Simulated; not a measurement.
# NiHS2 (model structure) sheet: optical absorption, part 2 of 2

A sheet has no bulk dielectric constant, so the results for NiHS2 (model structure) are given per area. The structure is a model built here, which may or may not match a known phase.

DFT, PBE+U, plane-wave PAW, default files, scalar-relativistic, independent-particle optical response without local fields.

So far: Set-up; Relaxation.

### 3. Ground state and bands

First the ground state: is it a metal or has it a gap?

This step: DFT, PBE+U, plane-wave PAW, default files, scalar-relativistic, ground state.

input.yaml reads:

```yaml
crystal:
  lattice:
    - [3.7253617935, 0.0683432056, 0.0]
    - [2.1337048796, 3.0545531217, 0.0]
    - [0.0, 0.0, 31.3947733633]
  atoms:
    - { symbol: Ni, position: [0.5716659949, 0.5716659949, 0.2822766231], spin: 1.0 }
    - { symbol: S, position: [-0.0004255885, -0.0004255885, 0.3301969632] }
    - { symbol: S, position: [0.234938265, 0.234938265, 0.247300917] }
    - { symbol: H, position: [0.1810355586, 0.1810355586, 0.3502861015] }
  periodic: [true, true, false]
magnetization:
  spin_polarized: true
kpoints:
  mp_grid: { grid: [9, 9, 1] }
  band_path:
    path:
      - [0.0, 0.0, 0.0]
      - [0.31494172, -0.31494172, 0.0]
      - [0.68505828, 0.31494172, 0.0]
      - [0.5, 0.5, 0.0]
      - [0.0, 0.0, 0.0]
    npoints: 15
scf:
  occupations: { method: fermi_dirac, width: 0.05 }
  n_extra_bands: 8
hamiltonian:
  xc: pbe
  pseudopotentials: { kind: paw }
  hubbard: [{ species: Ni, l: d, u_eff: 6.2 }]
output:
  forces: true
  stress: true
  populations: true
  write_bands: true
  write_density: true
  write_potential: true
  elf: true
  volumetric_format: npy
```

The run is started by

```console
dft run input.yaml --threads 4 --pin off --max-ram 8192MiB --backend cpu --events-out ev --progress --plain --runs-dir out
```

Numbers of over 12 decimals in the logs are rounded to 6 here.

Log:

```text
[...]
Crystal: 4 atoms, lattice volume = 352.673 Å³
Basis set: ecut = 420 eV, 6887 PW (Γ), exchange–correlation on 50×50×432 points (8 copies of the dense FFT grid, shifted against one another)
Bands: 24, of which v1, the nominal top of the filled ones, is band 16 counted from 1 (15 counted from 0)
Symmetry: 2 space group operations
[...]
k-points: 25 of 81 (time reversal used)
[...]
Starting moments: Σ|m| = 1 μB on 1 of 4 sites
[...]
SCF iter   1: F=—  HF=-7658.228254 eV  |F-HF|=—  |Δ(HF+E_count)|=         —  Δρ=5.05e-2 (↑1.78e-2 ↓5.05e-2)  dr2=1.53e1  dr2_m=9.72e-1  M=0.271 μB ∫|m|=0.367 μB  β_m=0.30  ethr=3.10e-3  ⟨swp⟩=12.5  Hψ=9668  notcnv=0  defer=29
[...]
SCF iter  31: F=-7657.783552 eV  HF=-7657.783552 eV  |F-HF|=4.38e-8  |Δ(HF+E_count)|=   3.34e-8  Δρ=3.20e-6 (↑1.75e-6 ↓3.20e-6)  dr2=7.38e-8  dr2_m=8.37e-9  M=1.000 μB ∫|m|=1.581 μB  ethr=3.23e-10  ⟨swp⟩=24.0  Hψ=13379  notcnv=0
SCF 1 converged in 31 iterations: F = -7657.783552 eV  dr2 = 7.38e-8
[...]
Symmetry: 1 space group operations
k-points: 41 of 81 (time reversal used)
[...]
SCF iter   4: F=—  HF=-7657.783552 eV  |F-HF|=—  |Δ(HF+E_count)|=   5.28e-5  Δρ=4.94e-6 (↑4.94e-6 ↓4.42e-6)  dr2=2.03e-7  dr2_m=1.01e-8  M=1.000 μB ∫|m|=1.581 μB  ethr=2.68e-7  ⟨swp⟩=1.0  Hψ=4264  notcnv=0
an SCF along what the orbitals of the run's state read of its open shells (or to have them read: on a GPU, or by another smearing), with 1 of the crystal's symmetry operations given up (41 k-points in place of 25), reached no lower state that the run goes on to. This is no proof of a minimum
WARN: The output density's exchange-correlation potential varies sharply where the density is thin. Do not read a vacuum level from v_tot or v_xc, or from such a field of the output density. On a cell that repeats whose density bears no net charge and no dipole along the vacuum's axis use v_es (v_loc + v_h of the components); under efield.dipole_correction with no amplitude use v_es + v_field, which holds any externa [...]
NSCF: frozen V_eff on 61 k-points
SCF converged after 31 iterations
Magnetization: 1.0000 μB (16.0000 up, 15.0000 down)
Absolute magnetization: 1.5798 μB (∫|ρ↑−ρ↓|, with the PAW one-centre terms)
[...]
Per-site moments (μB) at R_I (Å): [(1.186229, 0.944574), (-0.00761735, 0.560952), (-0.125124, 0.944574), (0.00317002, 0.560952)]
Free energy (F): -7657.783552 eV
[...]
Internal energy: -7657.778750 eV  (E = F + TS)
E sigma→0 (E₀):  -7657.781151 eV
Entropy (-TS):   -0.004802 eV (-1.201 meV/atom)
Fermi energy:    -5.495314 eV
[...]
--- Forces (eV/Å), atoms counted from 1 ---
  atom   1  Ni     0.00127274     0.00067837    -0.00250538
  atom   2  S     -0.00489868    -0.00261101    -0.00208030
  atom   3  S      0.00070843     0.00037760     0.00090580
  atom   4  H      0.00298067     0.00158870     0.00367635
  max |Σ_I F_I| component: 6.32e-5 eV/Å
--- 2D stress c σ (N/m, compression-positive) ---
        0.001506       0.008021       0.000000
        0.008021      -0.009268       0.000000
        0.000000       0.000000       0.000000
  P = ½ c Tr σ = -0.0039 N/m
--- Band table (eV; the first three rows and the last of 50) ---
  k-point 0 ↑: bands = [... 12 lower, -8.0212, -6.0439, -6.0382, -5.3881, -4.2914, -1.8925, -1.0805, -0.4287, ... 4 higher]
  k-point 1 ↑: bands = [... 12 lower, -8.1245, -6.6356, -5.9386, -5.5617, -4.8187, -1.6182, -0.8938, -0.2079, ... 4 higher]
  k-point 2 ↑: bands = [... 12 lower, -8.4769, -7.5797, -6.3810, -5.8886, -5.2884, -1.2905, -0.5071, 0.3696, ... 4 higher]
  k-point 24 ↓: bands = [... 12 lower, -7.8292, -7.3140, -6.7126, -4.1143, -3.6018, -1.2880, 0.6253, 1.8964, ... 4 higher]
  the weakly bound empty levels are not read free of the cell's end (hubbard_term)
Occupation matrices written to <dir>
--- Löwdin populations: 4 sites ---
  site symbol       q [e]    m [muB]
     0     Ni     17.1481     1.2004
     1      S      6.2910    -0.0409
     2      S      6.4388    -0.1760
     3      H      0.8599     0.0058
  spilling = 0.008455 (of n_electrons = 31.000000)
```

The job ended after 82 s (4 threads of Arm Neoverse V2, shared host; peak memory 1.7 GiB).

Numbers from this step:

* free energy: -7657.7836 eV
* Fermi energy: -5.495 eV
* magnetization: 1.000 μB
* absolute magnetization: 1.580 μB
* site moments: 1.186, -0.007617, -0.1251, 0.003170 μB
* electrons: 31
* symmetry operations: 2
* gap on the path: 0 eV

There are states at the Fermi level within the smearing, so the occupations stay smeared and the carriers get a Drude term. The cell is left with forces up to 0.01 eV/Å after its relaxation.

Both spins together. The electronic bands at the labelled points (eV, zero at the Fermi level; # counts the bands kept):

| point | #18 | #19 | #20 | #21 | #22 | #23 | #24 | #25 |
| --- | --- | --- | --- | --- | --- | --- | --- | --- |
| Γ | -0.55 | -0.54 | -0.52 | 0.11 | 1.20 | 1.97 | 2.66 | 3.60 |
| 0.53 of the way | -2.01 | -1.78 | -1.00 | -0.37 | 0.43 | 1.21 | 2.23 | 4.60 |
| X | -2.69 | -2.55 | -1.29 | -1.26 | 0.41 | 1.27 | 1.90 | 4.80 |
| 0.53 of the way | -2.33 | -2.32 | -1.14 | -0.82 | 0.67 | 1.54 | 1.98 | 3.58 |
| A1 | -2.69 | -2.55 | -1.29 | -1.26 | 0.41 | 1.27 | 1.90 | 4.80 |
| 0.53 of the way | -2.02 | -1.99 | -1.21 | -1.10 | 0.13 | 1.11 | 1.90 | 4.21 |
| Y | -1.47 | -1.43 | -1.27 | -1.07 | 0.89 | 1.75 | 1.88 | 3.58 |
| 0.53 of the way | -0.95 | -0.94 | -0.81 | -0.55 | 1.06 | 1.87 | 2.19 | 4.19 |
| Γ | -0.55 | -0.54 | -0.52 | 0.11 | 1.20 | 1.97 | 2.66 | 3.60 |

Spin density in the ca plane at fractional y = 0.181, with atoms of S and H within 0.2 Å of it.

Ten even steps from '0' (-0.072 e/Å³) to '9' (0.028 e/Å³), each cell a mean:
```
77777777777777777777766676457766777777777777
77777777777777777777777776557766777777777777
77777777777777777777777776667766777777777777
77777777777777777766667776677777777777777777
77777777777777777655567667777777777777777777
77777777777777776641367667777777777777777777
77777777777777776530364567777777777777777777
77777777777777776655840367777777777777777777
77777777777777777779930367767777777777777777
77777777777777777778853566656777777777777777
```
Atoms in or near the plane, at fractional coordinates: S at (0.25, 0.23), H at (0.35, 0.18).

Electrostatic potential energy in the ca plane at fractional y = 0.181, with atoms of S and H within 0.2 Å of it. With pseudopotentials it is smooth inside the atoms' cores, unlike the true potential.

Ten even steps from '0' (-37 eV) to '9' (1 eV), each cell a mean:
```
99999999999999999999988887400168999999999999
99999999999999999999998887500278999999999999
99999999999999999999998888754689999999999999
99999999999999999999988888888899999999999999
99999999999999999998667899999999999999999999
99999999999999999984113799999899999999999999
99999999999999999961000589998778999999999999
99999999999999999961000589987127999999999999
99999999999999999983002788875127999999999999
99999999999999999998657888621368999999999999
```
Atoms in or near the plane, at fractional coordinates: S at (0.25, 0.23), H at (0.35, 0.18).

### 4. Spectrum

The spectrum is a sum over vertical transitions between filled and empty bands at the fixed density, so many empty bands are needed.

This step: DFT, PBE+U, plane-wave PAW, default files, scalar-relativistic, independent-particle optical response without local fields.

input.yaml, the sections that differ from step 3:

```yaml
kpoints:
  mp_grid: { grid: [12, 12, 1] }
scf:
  occupations: { method: fermi_dirac, width: 0.1 }
output:
  optics:
    e_range: [0, 10]
    de: 0.05
    sigma: 0.1
    drude_damping: 0.1
    nscf_kmesh: { grid: [20, 20, 1] }
    bands: { spectra_wanted_up_to: 10 }
# crystal, magnetization, hamiltonian: as in step 3
```

Log:

```text
[...]
Crystal: 4 atoms, lattice volume = 352.673 Å³
Basis set: ecut = 420 eV, 6887 PW (Γ)
Bands: 20, of which v1, the nominal top of the filled ones, is band 16 counted from 1 (15 counted from 0)
Symmetry: 2 space group operations
[...]
k-points: 43 of 144 (time reversal used)
[...]
Starting moments: Σ|m| = 1 μB on 1 of 4 sites
[...]
SCF iter   1: F=—  HF=-7658.257769 eV  |F-HF|=—  |Δ(HF+E_count)|=         —  Δρ=5.05e-2 (↑1.77e-2 ↓5.05e-2)  dr2=1.52e1  dr2_m=9.76e-1  M=0.268 μB ∫|m|=0.357 μB  β_m=0.30  ethr=3.10e-3  ⟨swp⟩=12.4  Hψ=13779  notcnv=0
[...]
SCF iter  47: F=-7657.789177 eV  HF=-7657.789177 eV  |F-HF|=1.64e-11  |Δ(HF+E_count)|=  2.64e-11  Δρ=1.42e-8 (↑5.45e-9 ↓1.42e-8)  dr2=1.52e-12  dr2_m=2.26e-13  M=1.001 μB ∫|m|=1.578 μB  ethr=1.00e-12  ⟨swp⟩=3.8  Hψ=7121  notcnv=0
SCF 1 converged in 47 iterations: F = -7657.789177 eV  dr2 = 1.52e-12
[...]
Symmetry: 1 space group operations
k-points: 74 of 144 (time reversal used)
[...]
SCF iter   4: F=—  HF=-7657.789176 eV  |F-HF|=—  |Δ(HF+E_count)|=   1.05e-4  Δρ=2.69e-5 (↑2.08e-5 ↓2.69e-5)  dr2=7.63e-6  dr2_m=8.37e-8  M=1.001 μB ∫|m|=1.578 μB  ethr=5.99e-7  ⟨swp⟩=1.2  Hψ=6671  notcnv=0
[...]
WARN: output.optics: on 7 of the rows wanted, those up to 10.000 eV, the energy-loss function is not bounded in the bands left out, and is left empty along some axis. In full: what the bands over the 56 summed would add to eps1, eps2 and the energy-loss function is held between a lower and an upper bound (8 Lanczos steps). eps1, eps2 and their loss function (loss_summed_bands) are given on every row as the summed ban [...]
SCF converged after 47 iterations
Magnetization: 1.0013 μB (16.0007 up, 14.9993 down)
Absolute magnetization: 1.5770 μB (∫|ρ↑−ρ↓|, with the PAW one-centre terms)
[...]
Per-site moments (μB) at R_I (Å): [(1.188579, 0.944574), (-0.00723597, 0.560952), (-0.127006, 0.944574), (0.00317195, 0.560952)]
Free energy (F): -7657.789177 eV
[...]
Internal energy: -7657.768171 eV  (E = F + TS)
E sigma→0 (E₀):  -7657.778674 eV
Entropy (-TS):   -0.021006 eV (-5.252 meV/atom)
Fermi energy:    -5.532187 eV
[...]
--- Band table (eV; the first three rows and the last of 86) ---
  k-point 0 ↑: bands = [... 12 lower, -8.0215, -6.0442, -6.0413, -5.3929, -4.2977, -1.8893, -1.0811, -0.4692]
  k-point 1 ↑: bands = [... 12 lower, -8.0786, -6.4174, -5.9658, -5.4849, -4.6240, -1.7201, -0.9698, -0.3432]
  k-point 2 ↑: bands = [... 12 lower, -8.2657, -7.1218, -5.9754, -5.7897, -5.1787, -1.4028, -0.7176, -0.0080]
  k-point 42 ↓: bands = [... 12 lower, -7.8021, -6.9634, -6.7694, -3.7435, -3.6174, -1.5981, 0.2414, 1.6499]
  the weakly bound empty levels are not read free of the cell's end (hubbard_term)
Occupation matrices written to <dir>
```

Run time: 9.1 min. Hardware: 4 threads; peak memory 4.6 GiB; 31 min of CPU time.

Read-outs, printed or worked out from the files:

* magnetization: 1.001 μB
* absolute magnetization: 1.577 μB
* site moments: 1.189, -0.007236, -0.1270, 0.003172 μB
* strongest absorbance peak: 7.455 eV
* peak absorbance: 14.90 %
* bands summed: 56
* spectra valid up to: 15.75 eV
* program's estimate of the k-sum error in Im epsilon: 0.05 %
* electrons in the f-sum: 14.62

The absorbance of the free sheet has structure finer than the step of the table below, so its rows give means over 0.25 eV, whole bins alone (the curve runs from 0.3 to 10 eV). Peaks (eV: height): E ∥ x 3.150: 6.30, 4.350: 4.71, 5.350: 6.42, 7.450: 14.9, 8.900: 13.2; E ∥ y 0.850: 7.90, 1.750: 7.18, 3.150: 7.13, 4.600: 4.77, 5.350: 6.57, 7.600: 12.1, 8.700: 13.3.

Table of absorbance of the free sheet by photon energy; means over each step:

| photon energy (eV) | E ∥ x (%) | E ∥ y (%) |
| --- | --- | --- |
| 0.50 | 1.73 | 2.21 |
| 0.75 | 2.71 | 6.17 |
| 1.00 | 2.90 | 6.94 |
| 1.25 | 2.43 | 5.58 |
| 1.50 | 1.84 | 3.61 |
| 1.75 | 3.22 | 6.50 |
| 2.00 | 3.04 | 6.34 |
| 2.25 | 2.72 | 5.62 |
| 2.50 | 3.41 | 4.49 |
| 2.75 | 3.09 | 3.44 |
| 3.00 | 4.64 | 4.70 |
| 3.25 | 4.46 | 5.09 |
| 3.50 | 1.97 | 2.88 |
| 3.75 | 2.01 | 2.45 |
| 4.00 | 2.54 | 2.48 |
| 4.25 | 4.29 | 3.60 |
| 4.50 | 4.45 | 4.64 |
| 4.75 | 3.87 | 3.88 |
| 5.00 | 4.09 | 4.84 |
| 5.25 | 6.27 | 6.32 |
| 5.50 | 4.94 | 5.47 |
| 5.75 | 4.98 | 5.18 |
| 6.00 | 8.37 | 7.22 |
| 6.25 | 8.68 | 6.52 |
| 6.50 | 9.44 | 7.08 |
| 6.75 | 9.22 | 7.92 |
| 7.00 | 9.69 | 8.33 |
| 7.25 | 12.1 | 9.90 |
| 7.50 | 14.6 | 11.5 |
| 7.75 | 12.7 | 10.8 |
| 8.00 | 10.3 | 9.97 |
| 8.25 | 10.1 | 10.9 |
| 8.50 | 10.4 | 12.0 |
| 8.75 | 12.9 | 13.2 |
| 9.00 | 12.7 | 12.8 |
| 9.25 | 11.0 | 10.4 |
| 9.50 | 9.74 | 8.21 |
| 9.75 | 9.53 | 7.93 |

The Im polarisability per area has structure finer than the step of the table below, so its rows give means over 0.5 eV, whole bins alone (the curve runs from 0.3 to 10 eV). Peaks (eV: height): E ∥ x 0.55: 6.23, 1.80: 3.31, 2.50: 2.46, 3.15: 3.36, 5.20: 2.04, 7.45: 3.72, 8.75: 2.73; E ∥ y 0.85: 15.9, 1.75: 6.96, 3.15: 3.83, 7.60: 2.85.

Table of Im polarisability per area by photon energy; means over each step:

| photon energy (eV) | E ∥ x (Å) | E ∥ y (Å) |
| --- | --- | --- |
| 1.0 | 4.77 | 12.0 |
| 1.5 | 2.34 | 5.00 |
| 2.0 | 2.56 | 5.46 |
| 2.5 | 2.03 | 2.96 |
| 3.0 | 2.46 | 2.59 |
| 3.5 | 1.04 | 1.41 |
| 4.0 | 1.13 | 1.06 |
| 4.5 | 1.64 | 1.62 |
| 5.0 | 1.46 | 1.59 |
| 5.5 | 1.56 | 1.67 |
| 6.0 | 2.22 | 1.89 |
| 6.5 | 2.46 | 1.85 |
| 7.0 | 2.48 | 2.09 |
| 7.5 | 3.44 | 2.66 |
| 8.0 | 2.34 | 2.25 |
| 8.5 | 2.27 | 2.55 |
| 9.0 | 2.50 | 2.51 |
| 9.5 | 1.82 | 1.54 |

The Re polarisability per area by photon energy:

| photon energy (eV) | E ∥ x (Å) | E ∥ y (Å) |
| --- | --- | --- |
| 0.50 | 4.90 | 11.5 |
| 0.75 | 3.32 | 10.2 |
| 1.00 | 1.12 | 0.367 |
| 1.25 | 0.667 | -1.74 |
| 1.50 | 1.74 | 0.743 |
| 1.75 | 2.18 | 1.50 |
| 2.00 | 1.29 | -0.140 |
| 2.25 | 1.25 | -1.22 |
| 2.50 | 1.62 | -0.767 |
| 2.75 | 1.39 | -0.398 |
| 3.00 | 1.92 | 1.05 |
| 3.25 | -0.400 | -1.35 |
| 3.50 | 0.628 | -0.285 |
| 3.75 | 1.40 | 0.262 |
| 4.00 | 1.58 | 0.681 |
| 4.25 | 1.81 | 1.24 |
| 4.50 | 1.35 | 0.936 |
| 4.75 | 1.16 | 0.635 |
| 5.00 | 2.10 | 1.67 |
| 5.25 | 1.57 | 0.982 |
| 5.50 | 1.14 | 0.519 |
| 5.75 | 2.07 | 1.20 |
| 6.00 | 2.16 | 1.03 |
| 6.25 | 1.42 | 0.744 |
| 6.50 | 1.30 | 1.06 |
| 6.75 | 1.08 | 0.886 |
| 7.00 | 1.51 | 1.08 |
| 7.25 | 1.47 | 1.01 |
| 7.50 | 0.434 | 0.664 |
| 7.75 | -0.557 | -0.0504 |
| 8.00 | -0.228 | 0.240 |
| 8.25 | -0.0906 | 0.199 |
| 8.50 | 0.305 | 0.228 |
| 8.75 | -0.0315 | -0.309 |
| 9.00 | -0.583 | -0.816 |
| 9.25 | -0.753 | -1.20 |
| 9.50 | -0.576 | -0.860 |
| 9.75 | -0.405 | -0.640 |
| 10.00 | -0.120 | -0.380 |

### 5. Summary of results

| Item | Value |
| --- | --- |
| gap on the path | 0 eV |
| strongest absorbance peak | 7.46 eV |
| peak absorbance | 14.9 % |

At this level (PBE+U, independent particles) the NiHS2 sheet is metallic or nearly so and absorbs 2.7 % of green light at normal incidence (E ∥ x). In the base run the highest peak of the absorbance, the carriers’ rise at the lowest energies apart, is 14.9 % of normally incident light, at 7.46 eV (E ∥ x, up to 10 eV). The carriers' damping of 0.1 eV is typed, not computed; it shapes the response at the lowest energies. The magnetic state comes from one start and need not be the lowest. In the base run the cell is 31.4 Å high, and the in-plane polarisability is (ε − 1) times that height over 4π; a run in another cell uses its own height. Bands touch or overlap by little at this level, so the carriers are few and their weight hangs on smearing, mesh and functional. The Fermi-Dirac width of 0.1 eV acts as an electron temperature of 1200 K in the carriers' term.

[Logs are printed without paths, hosts, clocks, repeated set-up lines and the standing remarks that a program may print on its own settings, such as how far it seeks lower states.]

[Hosts, paths, dates, database ids (printed as entryN), source tags and the programs' standing remarks are cut or masked in the printed files.]
